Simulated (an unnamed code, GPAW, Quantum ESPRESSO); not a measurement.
# The (100) face of LiPb (slab Li4Pb3): surface electronic structure, part 8 of 9

How far below the vacuum do the levels of the (100) face of LiPb (slab Li4Pb3) lie, and where along the normal do they sit?

unnamed code, Quantum ESPRESSO 7.5 and GPAW 26.7.0; DFT, PBEsol, plane-wave PAW, default files, scalar-relativistic (the session's first sound run).

So far, work function, upper face (eV): step 2 (relaxing the atoms, PBEsol) 2.9; step 4 (with spin–orbit coupling, PBEsol spin-orbit) 2.73; step 5 (with LDA) 2.93; step 7 (Quantum ESPRESSO: planar potential) 2.84; step 10 (the same cell in GPAW, PBEsol, GPAW) 2.83.

### 11. GPAW with atomic orbitals

This step: DFT, PBEsol, PAW datasets of GPAW, numerical atomic orbitals (LCAO), scalar-relativistic (GPAW 26.7.0).

An atomic-orbital basis pays off in large cells; this run shows what it costs in accuracy.

File run.py:

```python
import json
import numpy as np
from ase import Atoms
from ase.parallel import paropen
from gpaw import GPAW, PW, FermiDirac, Mixer, MixerDif, setup_paths

setup_paths.insert(0, '.')
atoms = Atoms(['Li', 'Pb', 'Li', 'Pb', 'Li', 'Pb', 'Li'],
              cell=[[3.541843, 0.0, 0.0], [0.0, 3.541843, 0.0], [0.0, 0.0, 23.625528]],
              scaled_positions=[[0.5, 0.5, 0.711298], [1.0, 1.0, 0.647563], [0.5, 0.5, 0.574958], [1.0, 1.0, 0.5], [0.5, 0.5, 0.425042], [1.0, 1.0, 0.352437], [0.5, 0.5, 0.288702]],
              pbc=(True, True, True))
params = dict(mode='lcao',
              xc='PBEsol',
              kpts={'size': (10, 10, 1), 'gamma': True},
              occupations=FermiDirac(0.05),
              nbands=-10,
              maxiter=200,
              txt='gs.txt',
              basis='dzp',
              h=0.2,
              mixer=Mixer(0.05, 8, 80))
atoms.calc = calc = GPAW(**params)
atoms.get_potential_energy()
ef = calc.get_fermi_level()
nk, ns = len(calc.get_ibz_k_points()), calc.get_number_of_spins()
out = dict(free=atoms.get_potential_energy(force_consistent=True), ef=ef, nel=calc.get_number_of_electrons(), cell=atoms.cell[:], frac=atoms.get_scaled_positions(wrap=False),
           eig=[[calc.get_eigenvalues(k, s) for k in range(nk)] for s in range(ns)], forces=atoms.get_forces(apply_constraint=False))
out['v'] = calc.get_electrostatic_potential().mean(axis=(0, 1))
out['site_potential'] = calc.get_atomic_electrostatic_potentials()
dos = calc.dos(shift_fermi_level=False)
e = ef + np.arange(-30, 12, 0.05)
out['e'], out['dos'] = e - ef, dos.raw_dos(e, width=0.15)
kpts = [[0.5, 0.5, 0.0], [0.475, 0.475, 0.0], [0.45, 0.45, 0.0], [0.425, 0.425, 0.0], ..., [0.5, 0.464286, 0.0]]  # list cut here
bands = calc.fixed_density(kpts=kpts, symmetry='off', txt='bands.txt')
out['band_e'] = [[bands.get_eigenvalues(k, s) for k in range(len(kpts))] for s in range(ns)]
bands.write('bands.gpw', mode='all')
with paropen('out.json', 'w') as f:
    json.dump(out, f, default=lambda a: a.tolist())
```

Launch:

```sh
> gpaw-setup -f PBEsol Li > setup.log
> gpaw-setup -f PBEsol Pb > setup.log
> OMP_NUM_THREADS=1 mpirun -n 4 gpaw python run.py > run.log
```

What it wrote:

```text
__  _  _
 | _ |_)|_||  |
 |__||  | ||/\| - 26.7.0

units:  Angstrom and eV
cores:  4
OpenMP: True

Versions:

Paths:

Git-hashes:

OMP_NUM_THREADS: 1

Environment variables:
  GPAW_CPUPY:          False
  GPAW_DEBUG:          False
  GPAW_MPI_BACKEND:    cgpaw
  GPAW_MPI_OPTIONS:    None
  GPAW_NO_C_EXTENSION: False
  GPAW_NO_GPU_MPI:     False
  GPAW_TRACE:          False
  GPAW_USE_GPUS:       False

Input parameters:
  mode=LCAO(),
  basis={'default': 'dzp'},
  h=0.2,
  kpts=MonkhorstPack(size=(10, 10, 1), gamma=True),
  maxiter=200,
  mixer=Pulay(name='pulay', nmaxold=8, beta=0.05, weight=80, sigma=0.015, g_ss=None),
  nbands=-10,
  occupations=Occupations(name='fermi-dirac', width=0.05, fixmagmom=False),
  xc=XC(name='PBEsol')
   .--------.
  /|        |
 * |        |
 | |        |
 | |        |
 | |        |
 | |        |
 | |        |
 | |        |
 | |   Li   |
 | |        |
 | |        |
 Pb|        |
 | |   Li   |
 | |        |
 | |        |
 Pb|        |
 | |        |
 | |   Li   |
 | |        |
 | |        |
 Pb|        |
 | |   Li   |
 | |        |
 | |        |
 | |        |
[...]
| .--------.
 |/        /
 *--------*

Atoms  # Å, Bohr magnetons
|   | symbol |        x |        y |         z |    initial magnetic moments |
|---|--------|----------|----------|-----------|-----------------------------|
| 0 |     Li | 1.770922 | 1.770922 | 16.804791 | ( 0.0000,  0.0000,  0.0000) |
| 1 |     Pb | 3.541843 | 3.541843 | 15.299018 | ( 0.0000,  0.0000,  0.0000) |
| 2 |     Li | 1.770922 | 1.770922 | 13.583686 | ( 0.0000,  0.0000,  0.0000) |
| 3 |     Pb | 3.541843 | 3.541843 | 11.812764 | ( 0.0000,  0.0000,  0.0000) |
| 4 |     Li | 1.770922 | 1.770922 | 10.041842 | ( 0.0000,  0.0000,  0.0000) |
| 5 |     Pb | 3.541843 | 3.541843 |  8.326510 | ( 0.0000,  0.0000,  0.0000) |
| 6 |     Li | 1.770922 | 1.770922 |  6.820737 | ( 0.0000,  0.0000,  0.0000) |

Unit cell  # Å
| periodic |        x |        y |         z |   lengths |    angles |
|----------|----------|----------|-----------|-----------|-----------|
|      yes | 3.541843 | 0.000000 |  0.000000 |  3.541843 | 90.000000 |
|      yes | 0.000000 | 3.541843 |  0.000000 |  3.541843 | 90.000000 |
|      yes | 0.000000 | 0.000000 | 23.625528 | 23.625528 | 90.000000 |

Number of symmetries: 16
Symmetry operations  # r_c * U_cc + t_c -> r_c
|    | kind |            matrix            |
|----|------|------------------------------|
|  0 |  E   |  1, 0, 0,  0, 1, 0,  0, 0, 1 |
|  1 |  σ   |  1, 0, 0,  0, 1, 0,  0, 0,-1 |
|  2 |  σ   |  1, 0, 0,  0,-1, 0,  0, 0, 1 |
|  3 |  C2  |  1, 0, 0,  0,-1, 0,  0, 0,-1 |
|  4 |  σ   |  0, 1, 0,  1, 0, 0,  0, 0, 1 |
|  5 |  C2  |  0, 1, 0,  1, 0, 0,  0, 0,-1 |
|  6 |  C4  |  0, 1, 0, -1, 0, 0,  0, 0, 1 |
|  7 |  S4  |  0, 1, 0, -1, 0, 0,  0, 0,-1 |
|  8 |  C4  |  0,-1, 0,  1, 0, 0,  0, 0, 1 |
|  9 |  S4  |  0,-1, 0,  1, 0, 0,  0, 0,-1 |
| 10 |  σ   |  0,-1, 0, -1, 0, 0,  0, 0, 1 |
| 11 |  C2  |  0,-1, 0, -1, 0, 0,  0, 0,-1 |
| 12 |  σ   | -1, 0, 0,  0, 1, 0,  0, 0, 1 |
| 13 |  C2  | -1, 0, 0,  0, 1, 0,  0, 0,-1 |
| 14 |  C2  | -1, 0, 0,  0,-1, 0,  0, 0, 1 |
| 15 |  i   | -1, 0, 0,  0,-1, 0,  0, 0,-1 |

BZ-sampling:
  Number of BZ points: 100
  Number of IBZ points: 21

  Monkhorst-Pack size: [10, 10, 1]
  Monkhorst-Pack shift: [0.05, 0.05, 0.0]

K-points  # in reciprocal-cell coordinates
|     |                                coordinates |     weight |
|-----|--------------------------------------------|------------|
|   0 | (  0.00000000,   0.00000000,   0.00000000) | 0.01000000 |
|   1 | (  0.10000000,   0.00000000,   0.00000000) | 0.04000000 |
|   2 | (  0.10000000,   0.10000000,   0.00000000) | 0.04000000 |
|   3 | (  0.20000000,   0.00000000,   0.00000000) | 0.04000000 |
|   4 | (  0.20000000,   0.10000000,   0.00000000) | 0.08000000 |
|   5 | (  0.20000000,   0.20000000,   0.00000000) | 0.04000000 |
|   6 | (  0.30000000,   0.00000000,   0.00000000) | 0.04000000 |
|   7 | (  0.30000000,   0.10000000,   0.00000000) | 0.08000000 |
|   8 | (  0.30000000,   0.20000000,   0.00000000) | 0.08000000 |
|   9 | (  0.30000000,   0.30000000,   0.00000000) | 0.04000000 |
| ... |                                            |            |
|  20 | (  0.50000000,   0.50000000,   0.00000000) | 0.01000000 |

basis functions: 89
Spin-components: 1 (collinear spins)
Bands:           33
Projectors:      38
Spin-degeneracy: 2
Datatype:        <class 'complex'>

  Storage: CPU
  Wave functions: 986_832 bytes (246_708 per core)

Parallelization:
  kpt:    4
  domain: 1
  band:   1

Density:
  Valence electrons: 46.0
  Components: 1
  Grid points: [ 16  16 120]
  Charge: 0.0  # |e|

Potential:
  Grid points: [ 16  16 120]

species:
  Li:
    name:    Lithium
    Z:       3.0
    valence: 1
    core:    2
    charge:  0.0  # [|e|]
    compensation charges:
      type: gauss
      rc: 0.33  # [Å]
      lmax: 2
    cutoffs:
      filter: 1.91  # [Å]
      core: 2.55  # [Å]
    projectors
    | kind |    occ | energy [eV] | rcut [Å] |
    |------|--------|-------------|----------|
    |   2s |  1.000 |      -2.822 |    1.058 |
    |   2p |  0.000 |      -1.056 |    1.058 |
    |    s |        |      24.389 |    1.058 |
    |    p |        |      26.155 |    1.058 |
    |    d |        |       0.000 |    1.058 |

    LCAO basis set for Li:
      Name: dzp
      File: Li.dzp.basis.gz
      Number of radial functions: 3
      Number of spherical harmonics: 5
        l=0, rc=10.8906 Bohr: 2s-sz confined orbital
        l=0, rc=6.6719 Bohr: 2s-dz split-valence wave
        l=1, rc=10.8906 Bohr: p-type Gaussian polarization
      Number of RI-basis functions 0

  Pb:
    name:    Lead
    Z:       82.0
    valence: 14
    core:    68
    charge:  0.0  # [|e|]
    compensation charges:
      type: gauss
      rc: 0.38  # [Å]
      lmax: 2
    cutoffs:
      filter: 2.36  # [Å]
      core: 2.43  # [Å]
    projectors
    | kind |    occ | energy [eV] | rcut [Å] |
    |------|--------|-------------|----------|
    |   6s |  2.000 |     -12.024 |    1.259 |
    |   6p |  2.000 |      -3.525 |    1.275 |
    |   5d | 10.000 |     -21.194 |    1.217 |
    |    s |        |      15.187 |    1.259 |
    |    p |        |      23.686 |    1.275 |
    |    d |        |       6.017 |    1.217 |

    LCAO basis set for Pb:
      Name: dzp
      File: Pb.dzp.basis.gz
      Number of radial functions: 7
      Number of spherical harmonics: 23
        l=0, rc=6.8438 Bohr: 6s-sz confined orbital
        l=1, rc=9.8125 Bohr: 6p-sz confined orbital
        l=2, rc=4.5156 Bohr: 5d-sz confined orbital
[...]
|  3 |  C2  |  1, 0, 0,  0,-1, 0,  0, 0,-1 |
|  4 |  σ   |  0, 1, 0,  1, 0, 0,  0, 0, 1 |
|  5 |  C2  |  0, 1, 0,  1, 0, 0,  0, 0,-1 |
|  6 |  C4  |  0, 1, 0, -1, 0, 0,  0, 0, 1 |
|  7 |  S4  |  0, 1, 0, -1, 0, 0,  0, 0,-1 |
|  8 |  C4  |  0,-1, 0,  1, 0, 0,  0, 0, 1 |
|  9 |  S4  |  0,-1, 0,  1, 0, 0,  0, 0,-1 |
| 10 |  σ   |  0,-1, 0, -1, 0, 0,  0, 0, 1 |
| 11 |  C2  |  0,-1, 0, -1, 0, 0,  0, 0,-1 |
| 12 |  σ   | -1, 0, 0,  0, 1, 0,  0, 0, 1 |
| 13 |  C2  | -1, 0, 0,  0, 1, 0,  0, 0,-1 |
| 14 |  C2  | -1, 0, 0,  0,-1, 0,  0, 0, 1 |
| 15 |  i   | -1, 0, 0,  0,-1, 0,  0, 0,-1 |

BZ-sampling:
  Number of BZ points: 100
  Number of IBZ points: 21

  Monkhorst-Pack size: [10, 10, 1]
  Monkhorst-Pack shift: [0.05, 0.05, 0.0]

K-points  # in reciprocal-cell coordinates
|     |                                coordinates |     weight |
|-----|--------------------------------------------|------------|
|   0 | (  0.00000000,   0.00000000,   0.00000000) | 0.01000000 |
|   1 | (  0.10000000,   0.00000000,   0.00000000) | 0.04000000 |
|   2 | (  0.10000000,   0.10000000,   0.00000000) | 0.04000000 |
|   3 | (  0.20000000,   0.00000000,   0.00000000) | 0.04000000 |
|   4 | (  0.20000000,   0.10000000,   0.00000000) | 0.08000000 |
|   5 | (  0.20000000,   0.20000000,   0.00000000) | 0.04000000 |
|   6 | (  0.30000000,   0.00000000,   0.00000000) | 0.04000000 |
|   7 | (  0.30000000,   0.10000000,   0.00000000) | 0.08000000 |
|   8 | (  0.30000000,   0.20000000,   0.00000000) | 0.08000000 |
|   9 | (  0.30000000,   0.30000000,   0.00000000) | 0.04000000 |
| ... |                                            |            |
|  20 | (  0.50000000,   0.50000000,   0.00000000) | 0.01000000 |

basis functions: 89
Spin-components: 1 (collinear spins)
Bands:           33
Projectors:      38
Spin-degeneracy: 2
Datatype:        <class 'complex'>

  Storage: CPU
  Wave functions: 986_832 bytes (246_708 per core)

Parallelization:
  kpt:    4
  domain: 1
  band:   1

Density:
  Valence electrons: 46.0
  Components: 1
  Grid points: [ 16  16 120]
  Charge: 0.0  # |e|

Potential:
  Grid points: [ 16  16 120]

species:
  Li:
    name:    Lithium
    Z:       3.0
    valence: 1
    core:    2
    charge:  0.0  # [|e|]
    compensation charges:
      type: gauss
      rc: 0.33  # [Å]
      lmax: 2
    cutoffs:
      filter: 1.91  # [Å]
      core: 2.55  # [Å]
    projectors
    | kind |    occ | energy [eV] | rcut [Å] |
    |------|--------|-------------|----------|
    |   2s |  1.000 |      -2.822 |    1.058 |
    |   2p |  0.000 |      -1.056 |    1.058 |
    |    s |        |      24.389 |    1.058 |
    |    p |        |      26.155 |    1.058 |
    |    d |        |       0.000 |    1.058 |

    LCAO basis set for Li:
      Name: dzp
      File: Li.dzp.basis.gz
      Number of radial functions: 3
      Number of spherical harmonics: 5
        l=0, rc=10.8906 Bohr: 2s-sz confined orbital
        l=0, rc=6.6719 Bohr: 2s-dz split-valence wave
        l=1, rc=10.8906 Bohr: p-type Gaussian polarization
      Number of RI-basis functions 0

  Pb:
    name:    Lead
    Z:       82.0
    valence: 14
    core:    68
    charge:  0.0  # [|e|]
    compensation charges:
      type: gauss
      rc: 0.38  # [Å]
      lmax: 2
    cutoffs:
      filter: 2.36  # [Å]
      core: 2.43  # [Å]
    projectors
    | kind |    occ | energy [eV] | rcut [Å] |
    |------|--------|-------------|----------|
    |   6s |  2.000 |     -12.024 |    1.259 |
    |   6p |  2.000 |      -3.525 |    1.275 |
    |   5d | 10.000 |     -21.194 |    1.217 |
    |    s |        |      15.187 |    1.259 |
    |    p |        |      23.686 |    1.275 |
    |    d |        |       6.017 |    1.217 |

    LCAO basis set for Pb:
      Name: dzp
      File: Pb.dzp.basis.gz
      Number of radial functions: 7
      Number of spherical harmonics: 23
        l=0, rc=6.8438 Bohr: 6s-sz confined orbital
        l=1, rc=9.8125 Bohr: 6p-sz confined orbital
        l=2, rc=4.5156 Bohr: 5d-sz confined orbital
        l=0, rc=3.9062 Bohr: 6s-dz split-valence wave
        l=1, rc=5.8750 Bohr: 6p-dz split-valence wave
        l=2, rc=2.7969 Bohr: 5d-dz split-valence wave
        l=2, rc=9.8125 Bohr: d-type Gaussian polarization
      Number of RI-basis functions 0

Reference energy: -1702173.126274  # eV

eigensolver:
  <gpaw.new.lcao.eigensolver.LCAOEigensolver object at 0x11656f642f90>
density mixing:
  Pulay-Mixer
  Linear mixing parameters: 0.05
  Old densities: 8
  Fourier metric: weight=80, sigma=0.015

occupation numbers:
  Fermi-Dirac:
    width: 0.0500  # eV

FastPoissonSolver using
    Stencil: 6*3+1=19 point O(h^6) finite-difference Laplacian
    FFT axes: [np.int64(0), np.int64(1), np.int64(2)]
    FST axes: []

xc functional:
  name: PBEsol with 2 nearest neighbor stencil
interpolation: tri-quintic # 5. degree polynomial

convergence criteria:
- Maximum [total energy] change in last 3 cyles: 0.0005 eV / valence electron
- Maximum integral of absolute [dens]ity change: 0.0001 electrons / valence electron
- Maximum integral of absolute [eigenst]ate change: 4e-08 eV^2 / valence electron
maximum number of iterations: 200

SCF iterations
|iter     |      energy | eigst |  dens |
|---------|-------------|-------|-------|
|iter:   1|  -21.187269 |      c|       |
|iter:   2|  -20.949789 |      c| -1.26 |
|iter:   3|  -20.623147 |      c| -1.31 |
|iter:   4|  -20.353866 |      c| -1.42 |
|iter:   5|  -20.331310 |      c| -1.69 |
|iter:   6|  -20.285692 |      c| -1.82 |
|iter:   7|  -20.284230 |      c| -2.11 |
|iter:   8|  -20.284194c|      c| -2.15 |
|iter:   9|  -20.283347c|      c| -2.65 |
|iter:  10|  -20.282081c|      c| -2.74 |
|iter:  11|  -20.282118c|      c| -3.58 |
|iter:  12|  -20.282030c|      c| -3.44 |
|iter:  13|  -20.282025c|      c| -4.35c|

Converged in 13 steps
Energy contributions relative to reference atoms: (reference = -1702173.126274)

Energy contributions:
  Kinetic:           3.735064
  Coulomb:          -1.719525
  Zero:              0.304445
  External:          0.000000
  Xc:              -22.591270
  Entropy:          -0.021479
  Spinorbit:         0.000000
  ----------------------------
  Free energy:     -20.292765
  Extrapolated:    -20.282025

dipole moment: (-45.045101, -45.045101, 0.000000)  # |e|*Ang

Fermi level: 1.317
Eigenvalues  # (at kpt = [0.000, 0.000, 0.000])
| band index |      eig [eV] | occ [0-2] |
|------------|---------------|-----------|
|          0 |       -15.540 |     2.000 |
|        ... |               |           |
|         13 |       -15.241 |     2.000 |
|         14 |       -15.241 |     2.000 |
|         15 |        -9.031 |     2.000 |
|         16 |        -8.540 |     2.000 |
|         17 |        -7.898 |     2.000 |
|         18 |        -2.159 |     2.000 |
|         19 |        -0.780 |     2.000 |
|         20 |         0.886 |     2.000 |
|         21 |         2.473 |     0.000 |
|         22 |         3.562 |     0.000 |
|         23 |         3.842 |     0.000 |
|         24 |         3.842 |     0.000 |
|         25 |         4.412 |     0.000 |
|         26 |         4.412 |     0.000 |
|         27 |         5.516 |     0.000 |
|         28 |         5.516 |     0.000 |
|        ... |               |           |
|         32 |         8.882 |     0.000 |

No gap
No difference between direct/indirect transitions

Forces  # eV/Ang
|        x |        y |        z |
|----------|----------|----------|
| -0.00000 | -0.00000 |  0.00698 |  # Li   0
| -0.00000 | -0.00000 | -0.02779 |  # Pb   1
|  0.00000 |  0.00000 | -0.02049 |  # Li   2
|  0.00000 |  0.00000 |  0.00000 |  # Pb   3
|  0.00000 |  0.00000 |  0.02049 |  # Li   4
| -0.00000 | -0.00000 |  0.02779 |  # Pb   5
| -0.00000 | -0.00000 | -0.00698 |  # Li   6

```

Numbers from this step:

| Property | Result |
| --- | --- |
| free energy | -20.29 eV |
| Fermi energy | 1.317 eV |
| work function, upper face | 2.583 eV |
| work function, lower face | 2.583 eV |
| DOS at the Fermi level | 2.584 states/eV/cell |

A(k,E), total over k along the path and E. Zero: Fermi level.

Values in eV⁻¹, 12 rows by 16 columns, each cell a mean:
```
3.0 0.8 0.5 1.1 1.3 3.8 3.7 3.0 1.0 0.9 2.0 2.5 3.0 2.2 0.9 3.0
1.1 0.5 0.7 0.6 3.2 3.3 1.1 2.2 1.6 0.4 1.0 0.9 1.1 1.2 0.8 1.0
0.1 0.7 0.5 2.8 3.5 0.3 0.2 0.4 1.4 1.1 0.2 0.0 0.1 1.4 0.7 0.1
1.1 0.9 2.9 3.6 1.3 1.0 1.0 1.1 1.8 0.3 0.4 1.0 1.0 1.5 1.8 1.1
2.1 3.0 3.8 2.1 0.7 0.1 0.1 0.1 0.8 2.2 0.7 0.2 0.1 0.8 2.1 2.3
2.4 3.7 1.7 0.7 0.5 1.1 1.0 1.1 0.9 1.5 1.3 1.1 1.2 1.2 1.7 2.7
1.8 0.4 0.1 0.4 1.0 0.7 0.2 0.4 1.0 1.6 1.9 1.3 1.6 1.9 1.6 1.8
0.1 0.0 0.0 0.0 0.0 0.4 0.9 0.7 0.1 0.0 1.1 2.1 1.7 0.7 0.1 0.1
0.0 0.0 0.0 0.0 0.0 0.0 0.0 0.0 0.0 0.0 0.0 0.1 0.0 0.0 0.0 0.0
0.5 0.1 0.0 0.0 0.0 0.0 0.0 0.0 0.0 0.0 0.0 0.0 0.0 0.0 0.1 0.5
1.6 1.2 0.1 0.0 0.0 0.0 0.0 0.0 0.0 0.0 0.0 0.0 0.0 0.4 1.2 1.6
1.1 1.6 1.3 0.2 0.0 0.0 0.0 0.0 0.0 0.0 0.6 1.0 1.1 1.4 1.7 1.1
```
Columns: k along the path (Å⁻¹) from 0 to 3.03; rows upwards: E (eV) from -7.7 to 2.76.

Peaks of A(k,E) at the labelled points: for each region the eleven nearest the zero at most, each over 6 % of that point's highest, and the highest may be left out; weight and spread sum the levels within three half widths or 0.3 eV, so near peaks share levels. Peaks of the spectral function, the first 40 of 75 rows:

| point | weight on | E (eV) | A (1/eV) | weight near the peak | rms spread of levels (eV) |
| --- | --- | --- | --- | --- | --- |
| M | total | -6.58 | 6.404 | 1 | 0 |
| M | total | -5.94 | 6.401 | 1 | 0 |
| M | total | -2.64 | 12.8 | 2 | 0 |
| M | total | -2.12 | 12.89 | 2 | 0 |
| M | total | -1.18 | 12.78 | 2 | 0 |
| M | total | 0.04 | 6.254 | 1 | 0 |
| M | total | 1.9 | 6.499 | 1 | 0 |
| M | total | 2.34 | 8.885 | 3 | 0.13 |
| M | total | 2.4 | 8.855 | 3 | 0.13 |
| M | total | 2.64 | 6.865 | 2 | 0.116 |
| M | top | -7.12 | 1.22 | 0.187 | 0 |
| M | top | -6.58 | 2.74 | 0.431 | 0 |
| M | top | -5.94 | 1.67 | 0.26 | 0 |
| M | top | -2.64 | 2.679 | 0.415 | 0 |
| M | top | -2.12 | 5.216 | 0.814 | 0 |
| M | top | -1.18 | 3.022 | 0.472 | 0 |
| M | top | 0.04 | 1.138 | 0.181 | 0 |
| M | top | 1.9 | 2.115 | 0.327 | 0 |
| M | top | 2.4 | 3.199 | 0.805 | 0.1 |
| M | top | 2.64 | 0.952 | 0.52 | 0.098 |
| M | middle | -7.12 | 3.765 | 0.59 | 0 |
| M | middle | -6.58 | 0.538 | 0.077 | 0 |
| M | middle | -5.94 | 2.91 | 0.457 | 0 |
| M | middle | -2.64 | 6.837 | 1.076 | 0 |
| M | middle | -2.12 | 1.655 | 0.247 | 0 |
| M | middle | -1.18 | 6.578 | 1.031 | 0 |
| M | middle | 0.04 | 3.693 | 0.592 | 0 |
| M | middle | 1.9 | 1.618 | 0.245 | 0 |
| M | middle | 2.34 | 2.678 | 1.214 | 0.142 |
| M | middle | 2.64 | 4.773 | 0.849 | 0.079 |
| Γ | total | -3.48 | 6.348 | 1 | 0 |
| Γ | total | -2.1 | 6.365 | 1 | 0 |
| Γ | total | -0.44 | 6.197 | 1 | 0 |
| Γ | total | 1.16 | 6.368 | 1 | 0 |
| Γ | total | 2.24 | 6.752 | 3 | 0.132 |
| Γ | total | 2.52 | 12.9 | 3 | 0.132 |
| Γ | top | -3.48 | 1.295 | 0.204 | 0 |
| Γ | top | -2.1 | 2.394 | 0.376 | 0 |
| Γ | top | -0.44 | 2.116 | 0.341 | 0 |
| Γ | top | 1.16 | 2.678 | 0.421 | 0 |

(Part 8 of 9 ends here.)

[Logs are printed without paths, hosts, clocks, repeated set-up lines and the standing remarks that a program may print on its own settings, such as how far it seeks lower states.]

[Hosts, paths, dates, database ids (printed as entryN), source tags and the programs' standing remarks are cut or masked in the printed files.]

[Maps of the electrostatic potential energy from the unnamed code leave out the sawtooth potential of an applied field or a dipole correction, so their vacuum need not be flat; work functions include it.]
